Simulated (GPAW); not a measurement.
# S K-edge XANES of TaS2 (R-3m)

What does one-electron theory with a core hole give for the S K edge of TaS2 (R-3m)?

Calculated with GPAW 26.7.0; X-ray absorption from dipole matrix elements to empty bands, plane-wave PAW LDA, without spin-orbit coupling.

The database entry behind the starting cell has ideal inner coordinates that were not refined, so it need not match the best structure at ambient conditions.

### Step 1. Set-up

The structure is trigonal, space group R-3m (No. 166). Conventional cell: a = 3.320 Å, b = 3.320 Å, c = 18.290 Å, α = 90.00°, β = 90.00°, γ = 120.00°. Nearest to Ta lie 6 S at 2.45 Å. S has 3 Ta at 2.45 Å nearest. Farther neighbours and most contacts between anions are not listed.

Structure file:

```cif
data_structure
_symmetry_space_group_name_H-M 'R-3m:H'
_symmetry_Int_Tables_number 166
_cell_length_a 3.3200
_cell_length_b 3.3200
_cell_length_c 18.2900
_cell_angle_alpha 90.000
_cell_angle_beta 90.000
_cell_angle_gamma 120.000
_cell_volume 174.59
loop_
_atom_site_label
_atom_site_type_symbol
_atom_site_symmetry_multiplicity
_atom_site_Wyckoff_symbol
_atom_site_fract_x
_atom_site_fract_y
_atom_site_fract_z
_atom_site_occupancy
Ta1 Ta 3 a 0.00000 0.00000 0.00000 1
S1 S 6 c 0.00000 0.00000 0.75000 1
```

### Step 2. The field without a hole

A plain self-consistent run shows whether there is a gap, which decides the set-up of the core-hole run.

scf.py

```python
import numpy as np
from ase import Atoms
from ase.parallel import parprint, paropen
from gpaw import GPAW, PW, FermiDirac, Mixer, MixerDif, setup_paths
from gpaw.test import gen
setup_paths.insert(0, '.')
gen('S', name='nch1s', xcname='LDA', corehole=(1, 0, 0), write_xml=True)
from gpaw.mpi import world
world.barrier()

atoms = Atoms('TaS2',
    cell=[[1.66, 0.95840145, 6.09666667],
     [-1.66, 0.95840145, 6.09666667],
     [0, -1.91680289, 6.09666667]],
    scaled_positions=[[0, 0, 0],
     [0.75, 0.75, 0.75],
     [0.25, 0.25, 0.25]],
    pbc=True)
atoms.calc = calc = GPAW(legacy_gpaw=True, mode=PW(430), xc='LDA', setups={1: 'nch1s'},
    kpts={'size': (9, 9, 9), 'gamma': True}, occupations=FermiDirac(0.05),
    charge=0, mixer=Mixer(0.1, 5, 50), maxiter=150,
    convergence={'density': 0.0001}, txt='scf.txt')
energy = atoms.get_potential_energy() + calc.get_reference_energy()
ef = calc.get_fermi_level()
out = dict(energy=energy, fermi=ef, forces=atoms.get_forces().tolist())
parprint(f'all-electron energy {energy:.4f} eV, Fermi level {ef:.4f} eV')
ev = np.array([[calc.get_eigenvalues(k, s) for k in range(len(calc.get_ibz_k_points()))] for s in range(calc.get_number_of_spins())])
out['homo'], out['lumo'], out['counts'] = ev[ev < ef].max(), ev[ev > ef].min(), sorted(set((ev < ef).sum((0, 2)).tolist()))
out['filled'] = (ev[:, 0] < ef).sum(1).tolist()
import json
with paropen('out.json', 'w') as f:
    json.dump(out, f)
```

Run with:

```
$ OMP_NUM_THREADS=1 mpirun -n 4 gpaw python scf.py
```

Numbers of over 12 decimals in the logs are rounded to 6 here.

Log:

```text
Input parameters:
  convergence: {density: 0.0001}
  kpts: {gamma: True,
         size: (9, 9, 9)}
  maxiter: 150
  mixer: {backend: pulay,
          beta: 0.1,
          method: separate,
          nmaxold: 5,
          weight: 50}
  mode: {ecut: 430.0,
         name: pw}
  occupations: {fixmagmom: False,
                name: fermi-dirac,
                width: 0.05}
  setups: {1: nch1s}

Initialize ...

[... PAW data sets ...]

Reference energy: -445571.487469  # eV

Spin-paired calculation

[... convergence settings ...]
Symmetries present (total): 2
  [... symmetry matrices ...]

729 k-points: 9 x 9 x 9 Monkhorst-Pack grid
205 k-points in the irreducible part of the Brillouin zone
       k-points in crystal coordinates                weights
   0:     0.00000000    0.00000000    0.00000000          1/729
   1:     0.00000000    0.00000000    0.11111111          2/729
   2:     0.00000000    0.00000000    0.22222222          2/729
   3:     0.00000000    0.00000000    0.33333333          2/729
   4:     0.00000000    0.00000000    0.44444444          2/729
   5:     0.11111111   -0.11111111    0.00000000          2/729
   6:     0.11111111   -0.11111111    0.11111111          4/729
   7:     0.11111111   -0.11111111    0.22222222          4/729
   8:     0.11111111   -0.11111111    0.33333333          4/729
   9:     0.11111111   -0.11111111    0.44444444          4/729
          ...
 204:     0.44444444    0.44444444    0.44444444          2/729

Wave functions: Plane wave expansion
  Cutoff energy: 430.000 eV
  Number of coefficients (min, max): 1164, 1206
  Pulay-stress correction: 0.000000 eV/Ang^3 (de/decut=0.000000)
  Using FFTW library
  Wavefunction extrapolation:
    Improved wavefunction reuse through dual PAW basis

Occupation numbers: Fermi-Dirac:
  width: 0.0500  # eV

Eigensolver
   Davidson(niter=2)

Densities:
  Coarse grid: 32*32*32 grid
  Fine grid: 64*64*64 grid
  Total Charge: 0.000000

Density mixing:
  Method: separate
  Backend: pulay
  Linear mixing parameter: 0.1
  old densities: 5
  Width of damping distribution: 1.1
  Damping of long wavelength oscillations: 50

[... Hamiltonian set-up ...]
Number of atoms: 3
Number of atomic orbitals: 21
Number of bands in calculation: 19
Number of valence electrons: 25
Bands to converge: occupied

... initialized

Initializing position-dependent things.

Density initialized from atomic densities
Creating initial wave functions:
  19 bands from LCAO basis set

       S

       S

       Ta

Atomic positions and initial magnetic moments

Positions:
   0 Ta     0.000000    0.000000    0.000000    ( 0.0000,  0.0000,  0.0000)
   1 S     -0.000000    0.000000   13.717500    ( 0.0000,  0.0000,  0.0000)
   2 S      0.000000    0.000000    4.572500    ( 0.0000,  0.0000,  0.0000)

Unit cell:
           periodic     x           y           z      points  spacing
  1. axis:    yes    1.660000    0.958401    6.096667    32     0.0888
  2. axis:    yes   -1.660000    0.958401    6.096667    32     0.0888
  3. axis:    yes    0.000000   -1.916803    6.096667    32     0.0888

  Lengths:   6.390890   6.390890   6.390890
  Angles:   30.109831  30.109831  30.109831

Effective grid spacing dv^(1/3) = 0.1211

iter:   1   -24.023079
iter:   2   -23.903053   -0.84  -1.19
iter:   3   -23.640826   -1.71  -1.25
iter:   4   -23.578354   -2.12  -1.44
iter:   5   -23.612394   -1.72  -1.60
iter:   6   -23.566756   -2.57  -1.86
iter:   7   -23.566092   -3.59  -2.40
iter:   8   -23.569355c  -2.62  -2.49
iter:   9   -23.563375c  -3.17  -2.29
iter:  10   -23.563553c  -4.04  -3.01
iter:  11   -23.563280c  -4.54  -2.93
iter:  12   -23.563276c  -5.96  -3.56
iter:  13   -23.563276c  -6.29  -3.82
iter:  14   -23.563274c  -6.57  -3.89
iter:  15   -23.563274c  -7.91c -4.81c

Converged after 15 iterations.

Dipole moment: (-0.000000, -0.000000, 0.000000) |e|*Ang

Energy contributions relative to reference atoms: (reference = -445571.487469)

Kinetic:        +20.653360
Potential:      -22.107629
External:        +0.000000
XC:             -21.898503
Entropy (-ST):   -0.011585
Local:           -0.204710
SIC:             +0.000000
--------------------------
Free energy:    -23.569066
Extrapolated:   -23.563274

Showing only first 2 kpts
 Kpt  Band  Eigenvalues  Occupancy
  0    10      6.90393    1.99978
  0    11      6.90393    1.99978
  0    12      7.44550    0.30051
  0    13      7.53842    0.05367

  1    10      6.09417    2.00000
  1    11      6.21075    2.00000
  1    12      7.38707    0.72522
  1    13      8.11623    0.00000

Fermi level: 7.35887

No gap
No difference between direct/indirect transitions

Forces in eV/Ang:
  0 Ta    0.00000   -0.00000   -0.00000
  1 S     0.00000    0.00000    0.01183
  2 S     0.00000   -0.00000   -0.01183
Scalar-relativistic atomic LDA calculation for S (Sulfur, Z=16)
Core hole in 1s state (1s occupation: 2.0)
450 radial gridpoints.
|------------------------------------------------|
|------------------------------------------------|
[... the atom generator's iteration count ...]

Energy contributions:
-------------------------
Kinetic:     +398.923399
XC:           -24.210329
Potential:   -772.509196
-------------------------
Total:       -397.796126

state      eigenvalue         ekin         rmax
-----------------------------------------------
1s^2.0 :   -88.078630   121.519046        0.063
2s^2.0 :    -7.745453    18.438857        0.389
2p^6.0 :    -5.751715    17.606302        0.325
3s^2.0 :    -0.634959     2.788351        1.406
3p^4.0 :    -0.261139     1.948270        1.598
-----------------------------------------------
(units: Bohr and Hartree)

Generating PAW setup
Kinetic energy of the core from tauc = 386.637961
Cutoffs:
rc(s)=1.840
rc(p)=1.850
rc(d)=1.700
rc(vbar)=1.720
rc(comp)=1.430
rc(nct)=1.850

Kinetic energy of the core states: 385.553617
Charge: 0.0
Core electrons: 10.0
Valence electrons: 6.0
Pseudo-core charge: 0.059824
Shape function alpha=4.890
Pseudo-electron charge 6.430847
state    eigenvalue         norm
--------------------------------
3s(2) :    -0.634959     1.191395
*s    :     0.365041
3p(4) :    -0.261139     0.997058
*p    :     0.738861
*d    :     0.000000
--------------------------------

Diagonalizing with gridspacing h=0.050

state   all-electron     PAW
-------------------------------
3s:      -0.634959    -0.635587
3p:      -0.261139    -0.261554
*d:                    0.043150
*f:                    0.074695
-------------------------------
all-electron energy -445595.0507 eV, Fermi level 7.3589 eV
```

It took 39 s on 4 MPI ranks of Arm Neoverse V2, shared host; peak memory 0.24 GiB.

The mesh shows no gap, so the system is treated as a metal and the core electron is put at the Fermi level (neutral cell).

### Step 3. Spectrum without a core hole, S atom 2

Without a hole the spectrum is the empty density of states of the right symmetry on the absorber, weighted by matrix elements. It needs only the small cell and serves as the baseline. The data set with a hole of occupation 0 only carries the core orbital.

The absorber has 3 Ta at 2.45 Å (pyramidal, site symmetry 3m).

xas.py

```python
import numpy as np
from ase import Atoms
from ase.parallel import parprint, paropen
from gpaw import GPAW, PW, FermiDirac, Mixer, MixerDif, setup_paths
from gpaw.test import gen
setup_paths.insert(0, '.')
gen('S', name='nch1s', xcname='LDA', corehole=(1, 0, 0), write_xml=True)
from gpaw.mpi import world
world.barrier()

atoms = Atoms('TaS2',
    cell=[[1.66, 0.95840145, 6.09666667],
     [-1.66, 0.95840145, 6.09666667],
     [0, -1.91680289, 6.09666667]],
    scaled_positions=[[0, 0, 0],
     [0.75, 0.75, 0.75],
     [0.25, 0.25, 0.25]],
    pbc=True)
atoms.calc = calc = GPAW(legacy_gpaw=True, mode=PW(430), xc='LDA', setups={1: 'nch1s'},
    kpts={'size': (12, 12, 12), 'gamma': True}, occupations=FermiDirac(0.1),
    charge=0, mixer=Mixer(0.1, 5, 50), maxiter=150,
    convergence={'density': 0.0001}, txt='scf.txt')
energy = atoms.get_potential_energy() + calc.get_reference_energy()
ef = calc.get_fermi_level()
out = dict(energy=energy, fermi=ef, forces=atoms.get_forces().tolist())
parprint(f'all-electron energy {energy:.4f} eV, Fermi level {ef:.4f} eV')
ev = np.array([[calc.get_eigenvalues(k, s) for k in range(len(calc.get_ibz_k_points()))] for s in range(calc.get_number_of_spins())])
out['homo'], out['lumo'], out['counts'] = ev[ev < ef].max(), ev[ev > ef].min(), sorted(set((ev < ef).sum((0, 2)).tolist()))
out['filled'] = (ev[:, 0] < ef).sum(1).tolist()

from ase.units import Ha
from gpaw.xas import dipole_matrix_elements
nb = int(calc.get_number_of_electrons() / 2) + 43
top = nb
nscf = calc.fixed_density(kpts={'size': (11, 11, 11), 'gamma': True},
    convergence={'eigenstates': 1.0}, txt='nscf.txt')
nscf.diagonalize_full_hamiltonian(nbands=nb)
cell = atoms.cell.array
ops = [cell.T @ U.T @ np.linalg.inv(cell.T) for U in nscf.wfs.kd.symmetry.op_scc]
E = np.arange(-25, 34, 0.1)
fwhm = np.interp(E, [4, 25], [0.9, 3.5])
Y, X, zero, highest = 0, 0, 1e9, 1e9
for spin in range(nscf.get_number_of_spins()):
    wfs = nscf.wfs
    A = dipole_matrix_elements(wfs.setups[1])
    eps = np.zeros((wfs.kd.nibzkpts, nb))
    d = np.zeros((3, A.shape[1], wfs.kd.nibzkpts, nb), complex)
    for kpt in wfs.kpt_u:
        if kpt.s == spin and 1 in kpt.P_ani:
            eps[kpt.k] = kpt.eps_n * Ha
            d[:, :, kpt.k] = (kpt.weight * wfs.nspins / 2) ** 0.5 * np.inner(A, kpt.P_ani[1])
    world.sum(eps)
    world.sum(d)
    T = np.einsum('amkn,bmkn->abkn', d, d.conj()).real
    T = sum(np.einsum('ai,ijkn,bj->abkn', R, T, R) for R in ops) / len(ops)
    empty = eps > ef
    zero, highest = min(zero, eps[empty].min()), min(highest, eps[:, top - 1].min())
    lines = [(eps, T, empty)] if spin == 0 else lines + [(eps, T, empty)]
for eps, T, empty in lines:
    f = np.einsum('aakn->akn', T).reshape(3, -1)
    x = eps.ravel() - zero
    w = np.interp(x, E, fwhm) / 2.35482
    g = np.exp(-0.5 * ((E[:, None] - x) / w) ** 2) / (w * (2 * np.pi) ** 0.5)
    Y = Y + (f * empty.ravel()) @ g.T
    X = X + (f * ~empty.ravel()) @ g.T
out.update(E=E.round(2).tolist(), xas=Y.tolist(), xes=X.tolist(), zero=zero, valid=highest - zero, nk=len(eps), nb=nb)
for i in range(0, len(E), 10):
    parprint(f'{E[i]:7.2f}', *(f'{v:10.3e}' for v in Y[:, i]))
import json
with paropen('out.json', 'w') as f:
    json.dump(out, f)
```

Run with:

```
$ OMP_NUM_THREADS=1 mpirun -n 4 gpaw python xas.py
```

Log:

```text
Input parameters:
  convergence: {density: 0.0001}
  kpts: {gamma: True,
         size: (12, 12, 12)}
  maxiter: 150
  mixer: {backend: pulay,
          beta: 0.1,
          method: separate,
          nmaxold: 5,
          weight: 50}
  mode: {ecut: 430.0,
         name: pw}
  occupations: {fixmagmom: False,
                name: fermi-dirac,
                width: 0.1}
  setups: {1: nch1s}

Initialize ...

[...]
*p    :     0.738861
*d    :     0.000000
--------------------------------

Diagonalizing with gridspacing h=0.050

state   all-electron     PAW
-------------------------------
3s:      -0.634959    -0.635587
3p:      -0.261139    -0.261554
*d:                    0.043150
*f:                    0.074695
-------------------------------
all-electron energy -445595.0546 eV, Fermi level 7.4192 eV
[...]
32.00  2.503e-06  2.503e-06  2.972e-06
  33.00  2.595e-06  2.594e-06  3.579e-06
[key lines of the parts left out:]
Converged after 17 iterations.
Dipole moment: (-0.000000, -0.000000, 0.000000) |e|*Ang
Free energy:    -23.589844
Fermi level: 7.41921
```

It took 7.9 min on 4 MPI ranks; peak memory 0.58 GiB; 32 min of CPU time.

The S K spectrum, S atom 2, no core hole (energy from the lowest empty level; intensity scaled to a mean of 1 over the first 20 eV; polarised curves are means over the symmetry-equivalent atoms):

```csv
E (eV),isotropic,ε ⊥ c,ε ∥ c
-2.0,0.00,0.00,0.00
-1.5,0.00,0.00,0.00
-1.0,0.00,0.00,0.01
-0.5,0.09,0.07,0.13
0.0,0.50,0.42,0.66
0.5,0.96,0.95,0.97
1.0,1.22,1.33,1.00
1.5,1.17,1.23,1.07
2.0,0.94,0.91,1.00
2.5,0.67,0.65,0.70
3.0,0.59,0.70,0.39
3.5,1.05,1.39,0.37
4.0,1.62,2.17,0.53
4.5,1.33,1.65,0.69
5.0,0.90,0.87,0.97
5.5,0.74,0.56,1.10
6.0,0.79,0.58,1.20
6.5,1.05,0.81,1.54
7.0,1.20,0.96,1.70
7.5,1.09,0.91,1.45
8.0,0.97,0.85,1.21
8.5,1.02,0.91,1.25
9.0,1.15,1.02,1.40
9.5,1.25,1.13,1.48
10.0,1.31,1.24,1.45
10.5,1.34,1.34,1.35
11.0,1.36,1.42,1.23
11.5,1.35,1.46,1.14
12.0,1.29,1.40,1.07
12.5,1.17,1.25,1.01
13.0,1.01,1.06,0.91
13.5,0.88,0.92,0.80
14.0,0.78,0.82,0.71
14.5,0.72,0.75,0.67
15.0,0.71,0.72,0.68
15.5,0.74,0.73,0.75
16.0,0.80,0.79,0.82
16.5,0.86,0.86,0.88
17.0,0.90,0.91,0.88
17.5,0.89,0.92,0.83
18.0,0.86,0.91,0.77
18.5,0.84,0.89,0.75
19.0,0.83,0.87,0.77
19.5,0.84,0.85,0.82
20.0,0.86,0.85,0.88
20.5,0.88,0.86,0.93
21.0,0.90,0.87,0.95
21.5,0.91,0.88,0.96
22.0,0.91,0.89,0.95
22.5,0.90,0.90,0.91
23.0,0.89,0.90,0.85
23.5,0.86,0.90,0.77
24.0,0.81,0.87,0.69
24.5,0.76,0.83,0.62
25.0,0.71,0.79,0.57
25.5,0.67,0.74,0.54
26.0,0.65,0.70,0.54
26.5,0.63,0.68,0.54
27.0,0.63,0.67,0.56
27.5,0.64,0.67,0.58
28.0,0.65,0.68,0.60
28.5,0.67,0.70,0.62
29.0,0.69,0.71,0.65
29.5,0.71,0.73,0.67
30.0,0.73,0.74,0.70
30.5,0.75,0.75,0.74
31.0,0.77,0.76,0.79
31.5,0.80,0.77,0.85
32.0,0.83,0.78,0.93
```

Main maxima below 24 eV (height): 1.2 eV (1.25), 4.1 eV (1.63), 7.0 eV (1.20), 11.2 eV (1.36), 17.2 eV (0.90) and 21.9 eV (0.91). A K edge sees empty p states; the first features are S p mixed into the empty d states of the Ta neighbours, and the broad ones above probably into the cations' higher empty bands.

The same matrix elements for filled bands give the S K emission of S atom 2 (ground-state approximation; energy from the lowest empty level, largest value 1):

```csv
E (eV),emission
-24.00,0.00
-23.25,0.00
-22.50,0.00
-21.75,0.00
-21.00,0.00
-20.25,0.00
-19.50,0.00
-18.75,0.00
-18.00,0.00
-17.25,0.00
-16.50,0.00
-15.75,0.00
-15.00,0.00
-14.25,0.00
-13.50,0.01
-12.75,0.02
-12.00,0.00
-11.25,0.00
-10.50,0.00
-9.75,0.00
-9.00,0.00
-8.25,0.00
-7.50,0.01
-6.75,0.14
-6.00,0.37
-5.25,0.63
-4.50,0.71
-3.75,1.00
-3.00,0.82
-2.25,0.82
-1.50,0.41
-0.75,0.17
0.00,0.09
0.75,0.00
1.50,0.00
2.25,0.00
3.00,0.00
```

Emission maxima: -3.8 eV (1.00) and -2.6 eV (0.89).

### Step 4. Supercell without a hole, the energy reference

The photon energy needs a difference of total energies, so the cell and mesh of the coming hole run are first run without a hole.

scf.py: that of step 2 with these lines changed.

```diff
@@ -10,12 +10,21 @@
 
-atoms = Atoms('TaS2',
-    cell=[[1.66, 0.95840145, 6.09666667],
-     [-1.66, 0.95840145, 6.09666667],
-     [0, -1.91680289, 6.09666667]],
+atoms = Atoms('Ta4S8',
+    cell=[[6.64, 0, 0],
+     [3.32, -5.75040868, 0],
+     [3.32, 1.91680289, -6.09666667]],
     scaled_positions=[[0, 0, 0],
-     [0.75, 0.75, 0.75],
-     [0.25, 0.25, 0.25]],
+     [0, 0.5, 0],
+     [0.5, 0, 0],
+     [0.5, 0.5, 0],
+     [0.5, 0.25, 0.75],
+     [0.5, 0.75, 0.75],
+     [0, 0.25, 0.75],
+     [0, 0.75, 0.75],
+     [0.5, 0.75, 0.25],
+     [0.5, 0.25, 0.25],
+     [0, 0.75, 0.25],
+     [0, 0.25, 0.25]],
     pbc=True)
-atoms.calc = calc = GPAW(legacy_gpaw=True, mode=PW(430), xc='LDA', setups={1: 'nch1s'},
-    kpts={'size': (9, 9, 9), 'gamma': True}, occupations=FermiDirac(0.05),
+atoms.calc = calc = GPAW(legacy_gpaw=True, mode=PW(430), xc='LDA', setups={4: 'nch1s'},
+    kpts={'size': (5, 5, 5), 'gamma': True}, occupations=FermiDirac(0.1),
     charge=0, mixer=Mixer(0.1, 5, 50), maxiter=150,
```

Run with:

```
$ OMP_NUM_THREADS=1 mpirun -n 4 gpaw python scf.py
```

Log:

```text
Input parameters:
  convergence: {density: 0.0001}
  kpts: {gamma: True,
         size: (5, 5, 5)}
  maxiter: 150
  mixer: {backend: pulay,
          beta: 0.1,
          method: separate,
          nmaxold: 5,
          weight: 50}
  mode: {ecut: 430.0,
         name: pw}
  occupations: {fixmagmom: False,
                name: fermi-dirac,
                width: 0.1}
  setups: {4: nch1s}

Initialize ...

[...]
warnings.warn('Using symmetrized grid: ({},{},{}).\n'.format(*N_c))
<dir> UserWarning: Using symmetrized grid: (35,35,35).

  warnings.warn('Using symmetrized grid: ({},{},{}).\n'.format(*N_c))
<dir> UserWarning: Initial realspace grid (32,32,35) inconsistent with symmetries.
  warnings.warn(
<dir> UserWarning: Using symmetrized grid: (35,35,35).

  warnings.warn('Using symmetrized grid: ({},{},{}).\n'.format(*N_c))
all-electron energy -1782380.2297 eV, Fermi level 7.3880 eV
[key lines of the parts left out:]
Converged after 17 iterations.
Dipole moment: (0.000000, 0.000000, -0.000000) |e|*Ang
Free energy:    -94.364376
Fermi level: 7.38801
```

Run time: 92 s. Hardware: 4 MPI ranks; peak memory 0.33 GiB.

Reference energy: -1782380.230 eV with the cores included.

[end of part 1 of 3]

[Banner, clock and machine lines of the logs are left out without a mark of their own.]

[Logs are printed without paths, hosts, clocks, repeated set-up lines and the standing remarks that a program may print on its own settings, such as how far it seeks lower states.]

[Hosts, paths, dates, database ids (printed as entryN), source tags and the programs' standing remarks are cut or masked in the printed files.]

[Lists of maxima count a maximum above −3 eV only where it reaches 4 % of the highest in the window and stands out from its surroundings by 2 % of it (1.5 % where it reaches 55 %); shoulders and weaker maxima are passed over, and of the rest the first, up to two pre-edge ones and the few strongest are named.]
